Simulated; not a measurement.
# Charge state −1 of V_Al-O_N in AlN (P6_3mc)

Aim: the structure, spin and electronic states of V_Al-O_N in AlN (P6_3mc) with charge −1. The model is a cell of 72 host atoms with 1 site emptied and 1 O put on a site of the host.

Main program and level: unnamed code; plane-wave PAW DFT, PBE; relaxation and single points of a defect supercell at fixed charge in a uniform background.

## (1) Starting point

The cell holds 71 atoms: 35 Al, 35 N and 1 O. Its edges and angles: a = 9.391 Å, b = 9.391 Å, c = 10.036 Å, α = 90.0°, β = 90.0°, γ = 120.0°. It derives from AlN (space group P6_3mc). Nearest the centre at fractional (0.444, 0.556, 0.498): N43 at 1.90 Å, O12 at 1.90 Å, N35 at 1.90 Å, N38 at 1.92 Å, Al40 at 3.09 Å, Al9 at 3.09 Å, Al33 at 3.09 Å, Al44 at 3.09 Å. The cell carries charge −1.

Structure file:

```xyz
71
Lattice="9.3907 0.0000 0.0000 -4.6953 8.1326 0.0000 0.0000 0.0000 10.0360" Properties=species:S:1:pos:R:3 pbc="T T T"
Al    1.5651    0.9036    2.4951
Al    0.0000    1.8072    5.0040
N     0.0000    1.8072    1.9007
N     1.5651    0.9036    4.4097
Al    1.5651    0.9036    7.5130
Al    0.0000    1.8072   10.0220
N     0.0000    1.8072    6.9187
N     1.5651    0.9036    9.4277
Al    0.0000    3.6145    2.4951
Al   -1.5651    4.5181    5.0040
N    -1.5651    4.5181    1.9007
O     0.0000    3.6145    4.4097
Al    0.0000    3.6145    7.5130
Al   -1.5651    4.5181   10.0220
N    -1.5651    4.5181    6.9187
N     0.0000    3.6145    9.4277
Al   -1.5651    6.3253    2.4951
Al   -3.1302    7.2289    5.0040
N    -3.1302    7.2289    1.9007
N    -1.5651    6.3253    4.4097
Al   -1.5651    6.3253    7.5130
Al   -3.1302    7.2289   10.0220
N    -3.1302    7.2289    6.9187
N    -1.5651    6.3253    9.4277
Al    4.6953    0.9036    2.4951
Al    3.1302    1.8072    5.0040
N     3.1302    1.8072    1.9007
N     4.6953    0.9036    4.4097
Al    4.6953    0.9036    7.5130
Al    3.1302    1.8072   10.0220
N     3.1302    1.8072    6.9187
N     4.6953    0.9036    9.4277
Al    3.1302    3.6145    2.4951
N     1.5651    4.5181    1.9007
N     3.1302    3.6145    4.4097
Al    3.1302    3.6145    7.5130
Al    1.5651    4.5181   10.0220
N     1.5651    4.5181    6.9187
N     3.1302    3.6145    9.4277
Al    1.5651    6.3253    2.4951
Al    0.0000    7.2289    5.0040
N     0.0000    7.2289    1.9007
N     1.5651    6.3253    4.4097
Al    1.5651    6.3253    7.5130
Al    0.0000    7.2289   10.0220
N     0.0000    7.2289    6.9187
N     1.5651    6.3253    9.4277
Al    7.8256    0.9036    2.4951
Al    6.2605    1.8072    5.0040
N     6.2605    1.8072    1.9007
N     7.8256    0.9036    4.4097
Al    7.8256    0.9036    7.5130
Al    6.2605    1.8072   10.0220
N     6.2605    1.8072    6.9187
N     7.8256    0.9036    9.4277
Al    6.2605    3.6145    2.4951
Al    4.6953    4.5181    5.0040
N     4.6953    4.5181    1.9007
N     6.2605    3.6145    4.4097
Al    6.2605    3.6145    7.5130
Al    4.6953    4.5181   10.0220
N     4.6953    4.5181    6.9187
N     6.2605    3.6145    9.4277
Al    4.6953    6.3253    2.4951
Al    3.1302    7.2289    5.0040
N     3.1302    7.2289    1.9007
N     4.6953    6.3253    4.4097
Al    4.6953    6.3253    7.5130
Al    3.1302    7.2289   10.0220
N     3.1302    7.2289    6.9187
N     4.6953    6.3253    9.4277
```

The host's dielectric constants go in as inputs: (4.48, 4.48, 4.70) for the electrons alone, (8.29, 8.29, 9.84) with the ions, from a response run on this crystal (DFPT, PBE) at that run's own cell.

The cell's shortest repeat is 9.4 Å.

The run is spin-polarised, with the moment locked to 1 μB.

## (2) Geometry, PBE

Each atom starts 0.05 Å or so off its site in a random direction: a symmetric start keeps its symmetry, and would miss off-centre moves and Jahn–Teller distortions. Forces are taken at the zone centre alone. The cell holds 1 electron more than the neutral one, with a uniform background that keeps it neutral on the whole. The electron count is odd, so at least one spin is unpaired; this run locks the moment at 1 μB.

Input file qm1_M1.relax_smeared/input.yaml:

```yaml
crystal:
  lattice:
    - [3.13022621, 0.0, 0.0]
    - [-1.56511311, 2.71085542, 0.0]
    - [0.0, 0.0, 5.01798041]
  atoms:
    - { symbol: Al, position: [0.66666667, 0.33333333, 0.49722245] }
    - { symbol: Al, position: [0.33333333, 0.66666667, 0.99722245] }
    - { symbol: "N", position: [0.33333333, 0.66666667, 0.37877755] }
    - { symbol: "N", position: [0.66666667, 0.33333333, 0.87877755] }
  supercell: [3, 3, 2]
  defects: [{ vacancy: 33 }, { substitution: { at: 11, symbol: O } }]
total_charge: -1
basis:
  ecutwfc: 420
  xc_grid: 2
hamiltonian:
  xc: pbe
kpoints:
  mp_grid: { grid: [1, 1, 1] }
magnetization:
  spin_polarized: true
  initial_magnetization: 1
  spin_locking: { lock_magnetization: hard }
scf:
  occupations: { method: fermi_dirac, width: 0.01 }
  max_iter: 100
output:
  forces: true
  charged_corrections:
    epsilon: [4.48, 4.48, 4.7]
    static_epsilon: [8.29, 8.29, 9.84]
    defect_position: [0.444444, 0.555556, 0.4985]
relax:
  f_tol: 0.01
  max_steps: 80
  random_displacement: { amplitude: 0.05, seed: 7 }
checkpoint:
  write: "../qm1_M1.relax_smeared.run"
  compress: false
  write_wavefunctions: true
  write_every: 100000
```

Command:

```sh
dft run input.yaml --threads 4 --pin off --max-ram 7536MiB --backend cpu --events-out ev --progress --plain --runs-dir out
```

Numbers of over 12 decimals in the logs are rounded to 6 here.

The program printed:

```text
[... repeated set-up lines and file paths are left out, and long positions are rounded to six places ...]
Engine: dft, x86_64-unknown-linux-gnu
Pseudopotentials: kind: paw
Pseudopotential: Al, paw, valence charge 3, recommended cutoff 420 eV (normal), Al.paw
Pseudopotential: N, paw, valence charge 5, recommended cutoff 420 eV (normal), N.paw
Pseudopotential: O, paw, valence charge 6, recommended cutoff 420 eV (normal), O.paw
Functional definition: PBE
  parameter kappa = 0.804
  parameter beta = 0.066725
  exchange = pbe_x(kappa = kappa, mu = beta*pi^2/3)
  correlation = pbe_c(beta = beta)
Crystal: 71 atoms, lattice volume = 766.450 Å³
Basis set: ecut = 420 eV, 14913 PW (Γ), exchange–correlation on 128×128×144 points (8 copies of the dense FFT grid, shifted against one another)
Bands: 215, of which v1, the nominal top of the filled ones, is band 144 counted from 1 (143 counted from 0)
Symmetry: 1 space group operations
k-points: 1
Non-local potential: Al, projectors of the file, l = 0: 2, l = 1: 2, l = 2: 1
Non-local potential: N, projectors of the file, l = 0: 2, l = 1: 2, l = 2: 1
Non-local potential: O, projectors of the file, l = 0: 2, l = 1: 2, l = 2: 1
PAW form: soft (Blöchl's): semilocal exchange-correlation on the pseudo side does not see the compensation charge
PAW one-centre angular grid: Al, 110 points (default); XC on 64 Gauss nodes
PAW one-centre angular grid: N, 110 points (default); XC on 64 Gauss nodes
PAW one-centre angular grid: O, 110 points (default); XC on 64 Gauss nodes
Initial density: superposition of atomic densities (chi_scale 0.1, normalization cell, long waves kept (reshape's long-wave potential 0.32 eV rms))
Starting moments: Σ|m| = 1 μB on 71 of 71 sites
Initial wavefunctions: pseudopotential atomic-orbital guess
Functional: x = pbe(κ = 0.804, μ = 0.219515), c = pbe(β = 0.066725)
SCF iter   1: F=—  HF=-32948.846318 eV  |F-HF|=—  |Δ(HF+E_count)|=         —  Δρ=7.10e-2 (↑6.69e-2 ↓7.10e-2)  dr2=1.85e2  dr2_m=6.82e-1  M=1.000 μB ∫|m|=1.022 μB  β_m=0.30  ethr=3.10e-3  ⟨swp⟩=6.0  Hψ=1902  notcnv=0  defer=39
preconditioner: auto → Resta (q_TF=auto, 2.316 Å⁻¹)  ε∞=3.7  [insulator: Δε(μ)=0.494 eV  Ē_g=13.885 eV  σ=0.010 eV  W_gap=1.00  n_scr=156 (ndim 8)  ℏωp=22.7 eV  f_vac=0.000  D(μ)=0.00/eV (n_scr^D=0)  ε∞_Penn≈3.7]
spin=Collinear: Resta preconditioning applied to the charge; magnetization (m = ρ↑ − ρ↓) channel mixes plain (no charge-response kernel on spin).
SCF iter   2: F=—  HF=-32909.662804 eV  |F-HF|=—  |Δ(HF+E_count)|=    3.92e1  Δρ=3.45e-2 (↑3.22e-2 ↓3.45e-2)  dr2=4.08e1  dr2_m=3.14e-1  M=1.000 μB ∫|m|=1.042 μB  β_m=0.40  ethr=3.10e-3  ⟨swp⟩=3.0  Hψ=804  notcnv=0  defer=130
SCF iter   3: F=—  HF=-32900.159434 eV  |F-HF|=—  |Δ(HF+E_count)|=    9.50e0  Δρ=2.19e-2 (↑1.69e-2 ↓2.19e-2)  dr2=9.38e0  dr2_m=3.12e-1  M=1.000 μB ∫|m|=1.079 μB  β_m=0.43  ethr=3.10e-3  ⟨swp⟩=2.0  Hψ=796  notcnv=0  defer=130
SCF iter   4: F=—  HF=-32899.469652 eV  |F-HF|=—  |Δ(HF+E_count)|=   6.90e-1  Δρ=1.42e-2 (↑1.02e-2 ↓1.42e-2)  dr2=3.79e0  dr2_m=1.24e-1  M=1.000 μB ∫|m|=1.086 μB  β_m=0.46  ethr=3.10e-3  ⟨swp⟩=2.5  Hψ=631  notcnv=0  defer=130
SCF iter   5: F=—  HF=-32899.182486 eV  |F-HF|=—  |Δ(HF+E_count)|=   2.87e-1  Δρ=1.10e-2 (↑4.94e-3 ↓1.10e-2)  dr2=2.01e0  dr2_m=1.42e-1  M=1.000 μB ∫|m|=1.114 μB  β_m=0.45  ethr=1.32e-3  ⟨swp⟩=3.0  Hψ=636  notcnv=0  defer=130
SCF iter   6: F=—  HF=-32899.257790 eV  |F-HF|=—  |Δ(HF+E_count)|=   7.53e-2  Δρ=1.28e-2 (↑3.00e-3 ↓1.28e-2)  dr2=2.72e0  dr2_m=2.24e-1  M=1.000 μB ∫|m|=1.130 μB  β_m=0.34  ethr=7.00e-4  ⟨swp⟩=2.0  Hψ=632  notcnv=0  defer=130
SCF iter   7: F=—  HF=-32899.107865 eV  |F-HF|=—  |Δ(HF+E_count)|=   1.50e-1  Δρ=9.22e-3 (↑1.49e-3 ↓9.22e-3)  dr2=1.30e0  dr2_m=1.35e-1  M=1.000 μB ∫|m|=1.117 μB  β_m=0.67  ethr=7.00e-4  ⟨swp⟩=2.0  Hψ=401  notcnv=0  defer=130
SCF iter   8: F=—  HF=-32899.125505 eV  |F-HF|=—  |Δ(HF+E_count)|=   1.76e-2  Δρ=8.78e-3 (↑6.17e-4 ↓8.78e-3)  dr2=1.03e0  dr2_m=1.41e-1  M=1.000 μB ∫|m|=1.146 μB  β_m=0.53  ethr=4.52e-4  ⟨swp⟩=2.0  Hψ=413  notcnv=0  defer=130
SCF iter   9: F=—  HF=-32899.125713 eV  |F-HF|=—  |Δ(HF+E_count)|=   2.08e-4  Δρ=8.30e-3 (↑3.07e-4 ↓8.30e-3)  dr2=9.50e-1  dr2_m=1.22e-1  M=1.000 μB ∫|m|=1.143 μB  β_m=0.77  ethr=3.58e-4  ⟨swp⟩=1.0  Hψ=300  notcnv=0  defer=130
SCF iter  10: F=—  HF=-32899.098724 eV  |F-HF|=—  |Δ(HF+E_count)|=   2.70e-2  Δρ=4.86e-3 (↑2.84e-4 ↓4.86e-3)  dr2=3.37e-1  dr2_m=4.10e-2  M=1.000 μB ∫|m|=1.117 μB  β_m=0.88  ethr=3.31e-4  ⟨swp⟩=1.5  Hψ=301  notcnv=0  defer=130
SCF iter  11: F=—  HF=-32899.105147 eV  |F-HF|=—  |Δ(HF+E_count)|=   6.42e-3  Δρ=8.14e-3 (↑3.30e-4 ↓8.14e-3)  dr2=9.20e-1  dr2_m=1.17e-1  M=1.000 μB ∫|m|=1.121 μB  β_m=0.66  ethr=1.18e-4  ⟨swp⟩=1.5  Hψ=411  notcnv=0  defer=130  recentre
SCF iter  12: F=—  HF=-32899.090077 eV  |F-HF|=—  |Δ(HF+E_count)|=   1.51e-2  Δρ=6.02e-4 (↑9.79e-5 ↓6.02e-4)  dr2=4.58e-3  dr2_m=6.65e-4  M=1.000 μB ∫|m|=1.101 μB  β_m=0.61  ethr=1.18e-4  ⟨swp⟩=1.5  Hψ=399  notcnv=0  defer=130
SCF iter  13: F=—  HF=-32899.090032 eV  |F-HF|=—  |Δ(HF+E_count)|=   4.48e-5  Δρ=6.83e-4 (↑2.27e-5 ↓6.83e-4)  dr2=6.37e-3  dr2_m=8.40e-4  M=1.000 μB ∫|m|=1.101 μB  β_m=0.61  ethr=1.60e-6  ⟨swp⟩=2.0  Hψ=466  notcnv=0  defer=130
SCF iter  14: F=—  HF=-32899.090005 eV  |F-HF|=—  |Δ(HF+E_count)|=   2.72e-5  Δρ=6.31e-4 (↑1.82e-5 ↓6.31e-4)  dr2=5.43e-3  dr2_m=7.02e-4  M=1.000 μB ∫|m|=1.100 μB  β_m=0.80  ethr=1.60e-6  ⟨swp⟩=1.5  Hψ=308  notcnv=0  defer=130
SCF iter  15: F=—  HF=-32899.089962 eV  |F-HF|=—  |Δ(HF+E_count)|=   4.25e-5  Δρ=4.08e-4 (↑1.24e-5 ↓4.08e-4)  dr2=2.32e-3  dr2_m=2.91e-4  M=1.000 μB ∫|m|=1.100 μB  β_m=0.56  ethr=1.60e-6  ⟨swp⟩=1.0  Hψ=300  notcnv=0  defer=130
SCF iter  16: F=—  HF=-32899.090720 eV  |F-HF|=—  |Δ(HF+E_count)|=   7.58e-4  Δρ=1.69e-4 (↑5.19e-6 ↓1.69e-4)  dr2=4.10e-4  dr2_m=4.92e-5  M=1.000 μB ∫|m|=1.101 μB  β_m=0.43  ethr=8.09e-7  ⟨swp⟩=1.0  Hψ=300  notcnv=0  defer=130
SCF iter  17: F=—  HF=-32899.090718 eV  |F-HF|=—  |Δ(HF+E_count)|=   2.15e-6  Δρ=1.27e-4 (↑2.28e-6 ↓1.27e-4)  dr2=2.27e-4  dr2_m=2.80e-5  M=1.000 μB ∫|m|=1.101 μB  β_m=0.71  ethr=1.43e-7  ⟨swp⟩=1.0  Hψ=300  notcnv=0  defer=130
SCF iter  18: F=—  HF=-32899.090715 eV  |F-HF|=—  |Δ(HF+E_count)|=   2.60e-6  Δρ=1.84e-5 (↑1.75e-6 ↓1.84e-5)  dr2=4.98e-6  dr2_m=5.62e-7  M=1.000 μB ∫|m|=1.100 μB  β_m=0.66  ethr=7.90e-8  ⟨swp⟩=1.0  Hψ=300  notcnv=0  defer=130
SCF iter  19: F=—  HF=-32899.090715 eV  |F-HF|=—  |Δ(HF+E_count)|=   4.29e-8  Δρ=6.46e-6 (↑6.27e-7 ↓6.46e-6)  dr2=5.07e-7  dr2_m=7.76e-8  M=1.000 μB ∫|m|=1.100 μB  β_m=0.61  ethr=8.71e-10  ⟨swp⟩=3.0  Hψ=714  notcnv=0
[...]
relax step   4: F+E_penalty+E_count = -32901.87049868 eV  Δ(F+E_penalty+E_count) = -3.387e-2 eV  max|allowed force component| = 4.000e-1 eV/Å  Δτ_max = 0.0919 Å  (7 SCF iters, dr2 threshold 5.25e-5 eV, accepted)
relax step   5: F+E_penalty+E_count = -32901.89110117 eV  Δ(F+E_penalty+E_count) = -2.060e-2 eV  max|allowed force component| = 1.537e-1 eV/Å  Δτ_max = 0.0829 Å  (8 SCF iters, dr2 threshold 2.24e-5 eV, accepted)
relax step   6: F+E_penalty+E_count = -32901.89225145 eV  Δ(F+E_penalty+E_count) = -1.150e-3 eV  max|allowed force component| = 1.966e-1 eV/Å  Δτ_max = 0.0182 Å  (6 SCF iters, dr2 threshold 3.49e-6 eV, accepted)
relax step   7: F+E_penalty+E_count = -32901.89473722 eV  Δ(F+E_penalty+E_count) = -2.486e-3 eV  max|allowed force component| = 1.884e-2 eV/Å  Δτ_max = 0.0073 Å  (6 SCF iters, dr2 threshold 5.71e-6 eV, accepted)
relax step   8: F+E_penalty+E_count = -32901.89479071 eV  Δ(F+E_penalty+E_count) = -5.349e-5 eV  max|allowed force component| = 1.233e-2 eV/Å  Δτ_max = 0.0011 Å  (6 SCF iters, accepted)
SCF iter   1: F=—  HF=-32901.894038 eV  |F-HF|=—  |Δ(HF+E_count)|=         —  Δρ=8.97e-5 (↑1.61e-5 ↓8.97e-5)  dr2=1.18e-4  dr2_m=1.32e-5  M=1.000 μB ∫|m|=1.112 μB  β_m=0.30  ethr=4.59e-7  ⟨swp⟩=4.0  Hψ=707  notcnv=0  defer=134
SCF iter   2: F=—  HF=-32901.894035 eV  |F-HF|=—  |Δ(HF+E_count)|=   3.27e-6  Δρ=6.19e-5 (↑1.95e-5 ↓6.19e-5)  dr2=7.45e-5  dr2_m=4.14e-6  M=1.000 μB ∫|m|=1.112 μB  β_m=0.24  ethr=4.11e-8  ⟨swp⟩=2.0  Hψ=607  notcnv=0  defer=134
SCF iter   3: F=—  HF=-32901.894805 eV  |F-HF|=—  |Δ(HF+E_count)|=   7.70e-4  Δρ=1.54e-5 (↑1.10e-5 ↓1.54e-5)  dr2=4.43e-6  dr2_m=4.58e-7  M=1.000 μB ∫|m|=1.112 μB  β_m=0.53  ethr=2.60e-8  ⟨swp⟩=2.0  Hψ=302  notcnv=0  defer=134
SCF iter   4: F=—  HF=-32901.894804 eV  |F-HF|=—  |Δ(HF+E_count)|=   9.85e-7  Δρ=4.39e-6 (↑2.14e-6 ↓4.39e-6)  dr2=2.86e-7  dr2_m=4.31e-8  M=1.000 μB ∫|m|=1.112 μB  β_m=0.56  ethr=1.54e-9  ⟨swp⟩=2.0  Hψ=583  notcnv=0  defer=134
iter 5 did not close the SCF: its close was put off for a magnetic moment that had not settled (scf_convergence_deferred on its scf_iter line)
SCF iter   5: F=-32901.894804 eV  HF=-32901.894804 eV  |F-HF|=5.46e-8  |Δ(HF+E_count)|=   3.41e-9  Δρ=2.35e-6 (↑8.95e-7 ↓2.35e-6)  dr2=8.90e-8  dr2_m=1.18e-8  M=1.000 μB ∫|m|=1.112 μB  β_m=0.68  ethr=3.48e-11  ⟨swp⟩=3.0  Hψ=1012  notcnv=0
SCF iter   6: F=-32901.894804 eV  HF=-32901.894804 eV  |F-HF|=8.00e-10  |Δ(HF+E_count)|=  4.00e-10  Δρ=2.85e-7 (↑2.69e-7 ↓2.85e-7)  dr2=2.52e-9  dr2_m=7.61e-11  M=1.000 μB ∫|m|=1.112 μB  ethr=3.10e-11  ⟨swp⟩=1.5  Hψ=932  notcnv=0
SCF 9 converged in 6 iterations: F = -32901.894804 eV  dr2 = 2.52e-9
relax step   9: F+E_penalty+E_count = -32901.89480392 eV  Δ(F+E_penalty+E_count) = -1.321e-5 eV  max|allowed force component| = 2.293e-3 eV/Å  Δτ_max = 0.0009 Å  (6 SCF iters, accepted)
NSCF: frozen V_eff on 1 k-points
the band table was solved once a step of the walk had ended and its energy, with any forces and stress, was formed, with the checks that follow a solve (2247 applications of the Hamiltonian). They found nothing against the state; [...]
SCF converged after 6 iterations
Stability checked in part: among states of this total moment the steps that led to this state did not find it unstable. No probe was made; neither looks for a lower state of another moment (fixed_total_moment; see scf.lower_state_search)
Magnetization: 1.0000 μB (144.0000 up, 143.0000 down)
Absolute magnetization: 1.1152 μB (∫|ρ↑−ρ↓|, with the PAW one-centre terms)
Spin contamination: 0.0052 ħ² per cell (⟨S²⟩ above its minimum at these occupations)
Per-site moments (μB) at R_I (Å): [(4.1825884608873674e-5, 0.778895), (0.000357905, 0.756111), (0.000173976, 0.781925), [... 68 left out ...]
Free energy (F): -32901.894804 eV
Harris-Foulkes:  -32901.894804 eV  (|F-HF|=8.00e-10)
Internal energy: -32901.894800 eV  (E = F + TS)
E sigma→0 (E₀):  -32901.894802 eV
Entropy (-TS):   -0.000004 eV (-0.000 meV/atom)
Fermi energy:    7.769026 (↑ 9.146755, ↓ 7.769026) eV
--- Per-component energies (eV) ---
  E_band       = 430.196837
  E_kinetic    = 5756.138015
  E_local      = -8541.099014  (includes V_loc(G=0)·N_el)
  E_nonlocal   = 1982.610452
  E_hartree    = 2977.733824
  E_xc         = -3639.211242
  E_vxc        = -3874.141617  (∫ρ·V_xc dr)
  E_paw        = -20987.483066  (= ΣΔE_a)
  E_vpaw       = -848.784679  (= ΣTr[D̂ρ^β])
  E_aug_tail   = 0.005951  (compensation charges beyond the density's cutoff)
  E_ewald      = -10450.589721
  E_smearing   = -0.000004  (= −TS)
  E_closure    = 0.000000  (closes the sum)
  E_deformation_potential = -16.511675  (in the stress; not in F)
  Σ components = -32901.894804   (vs F -32901.894804, Δ=0.00e0)
--- Forces (eV/Å), atoms counted from 1 ---
  atom   1  Al    -0.00056676     0.00009219     0.00015174
  atom   2  Al    -0.00023532     0.00137001    -0.00023784
  [... 6 atoms left out ...]
  atom   9  Al     0.00013125    -0.00011487     0.00029598
  [... 2 atoms left out ...]
  atom  12  O     -0.00039931    -0.00014841     0.00229419
  atom  13  Al     0.00089158     0.00048508     0.00044626
  [... 19 atoms left out ...]
  atom  33  Al     0.00018258    -0.00007973     0.00028015
  [... 1 atom left out ...]
  atom  35  N      0.00048868    -0.00008582    -0.00043259
  atom  36  Al    -0.00057340    -0.00005566    -0.00021446
  [... 1 atom left out ...]
  atom  38  N      0.00007214    -0.00082373    -0.00105146
  [... 1 atom left out ...]
  atom  40  Al     0.00013271    -0.00001062     0.00085331
  [... 2 atoms left out ...]
  atom  43  N     -0.00086466     0.00063117     0.00024565
  atom  44  Al    -0.00032353     0.00004648    -0.00012896
  [... 27 atoms left out ...]
  max |Σ_I F_I| component: 9.84e-5 eV/Å
--- Charged-cell corrections in eV (Makov–Payne, q = -1.000 e, ε = [8.290, 8.290, 9.840]) ---
  F (periodic)     = -32901.894804  (uncorrected; the corrections below are reported, never added to it)
  E_corr1          = +0.256151  (monopole, q²α_M/2ε̄L, of the cell on which ε is isotropic)
  F Makov-Payne    = -32901.638653  (F + E_corr1; no measured alignment; for a localised charge, not one spread in a band: unchecked)
  no potential alignment in this run, which stands beside a crystal: run the host's input off dft write-host-input, and read the two finished runs by dft place-levels (neither reads a slab, a wire or a sheet, whose cell leaves a vacuum)
--- Band table (eV) ---
  k-point 0 ↑: bands = ["-11.2725", "-8.3154", "-7.4993", "-7.4687", [... 207 left out ...] "17.0845", "17.1065", "17.2961", "17.5799"]
  k-point 0 ↓: bands = ["-11.2702", "-8.3037", "-7.4974", "-7.4396", [... 207 left out ...] "17.0995", "17.1172", "17.2998", "17.5868"]
--- Relaxed structure (9 steps of the walk, 9 accepted, 0 SCFs on fresh bases) ---
  F+E_penalty+E_count = -32901.89480392 eV   max|allowed force component| = 2.293e-3 eV/Å
  atoms:
    - { symbol: Al, position: [0.222981, 0.110711, 0.248083] }
    - { symbol: Al, position: [0.110440, 0.221873, 0.497798] }
    [... 6 atoms left out ...]
    - { symbol: Al, position: [0.222843, 0.444282, 0.244447] }
    [... 2 atoms left out ...]
    - { symbol: O, position: [0.191037, 0.428372, 0.427740] }
    - { symbol: Al, position: [0.225532, 0.445625, 0.751448] }
    [... 19 atoms left out ...]
    - { symbol: Al, position: [0.555387, 0.444707, 0.246133] }
    [... 1 atom left out ...]
    - { symbol: N, position: [0.568018, 0.431543, 0.430606] }
    - { symbol: Al, position: [0.554877, 0.445707, 0.749348] }
    [... 1 atom left out ...]
    - { symbol: N, position: [0.444325, 0.555026, 0.722806] }
    [... 1 atom left out ...]
    - { symbol: Al, position: [0.555392, 0.776407, 0.246121] }
    [... 2 atoms left out ...]
    - { symbol: N, position: [0.568036, 0.802213, 0.430600] }
    - { symbol: Al, position: [0.554879, 0.774891, 0.749348] }
    [... 27 atoms left out ...]
```

Wall time 28 s (4 threads of AMD EPYC 9R45, shared host); peak memory 1.3 GiB; 1.8 min of CPU time.

Step by step:

```tsv
step	energy less that of the first step (eV)	largest force component (eV/Å)
1	0.0000	2.5250
2	-1.9605	1.6365
3	-2.7459	0.6124
4	-2.7798	0.4000
5	-2.8004	0.1537
6	-2.8015	0.1966
7	-2.8040	0.0188
8	-2.8041	0.0123
9	-2.8041	0.0023
```

The atoms that moved most (Å, from the sites as typed, ahead of the random displacement, the mean shift of all atoms taken out):

```tsv
atom	dx	dy	dz	length
N38	-0.001	-0.001	0.336	0.336
O12	-0.220	-0.127	-0.116	0.279
N43	0.000	0.203	-0.088	0.221
N35	0.175	-0.101	-0.088	0.221
Al37	0.002	0.001	-0.120	0.121
N16	-0.045	-0.026	0.048	0.071
N47	0.003	0.051	0.036	0.062
N39	0.045	-0.023	0.036	0.062
```

The largest force component ends at 0.0023 eV/Å, within the tolerance of 0.01 eV/Å. The energy fell by 2.80 eV, counted from the randomly displaced start.

Neighbours of the ideal centre at the end:

```tsv
atom	distance (Å)
N43	2.119
N35	2.126
O12	2.180
N38	2.251
Al44	3.085
Al36	3.090
Al13	3.101
Al41	3.103
Al40	3.105
Al33	3.109
Al26	3.112
Al65	3.118
Al9	3.122
Al57	3.123
Al10	3.131
Al2	3.135
```

(Continued in part 2 of 2.)

[Logs are printed without paths, hosts, clocks, repeated set-up lines and the standing remarks that a program may print on its own settings, such as how far it seeks lower states.]

[Hosts, paths, dates, database ids (printed as entryN), source tags and the programs' standing remarks are cut or masked in the printed files.]

[A defect's name tells the site on which it was built; relaxed atoms can leave that site.]

[For some hosts the program warned that the k-mesh of the response run may be too coarse for force constants and the static dielectric constant; such warnings are not shown here.]
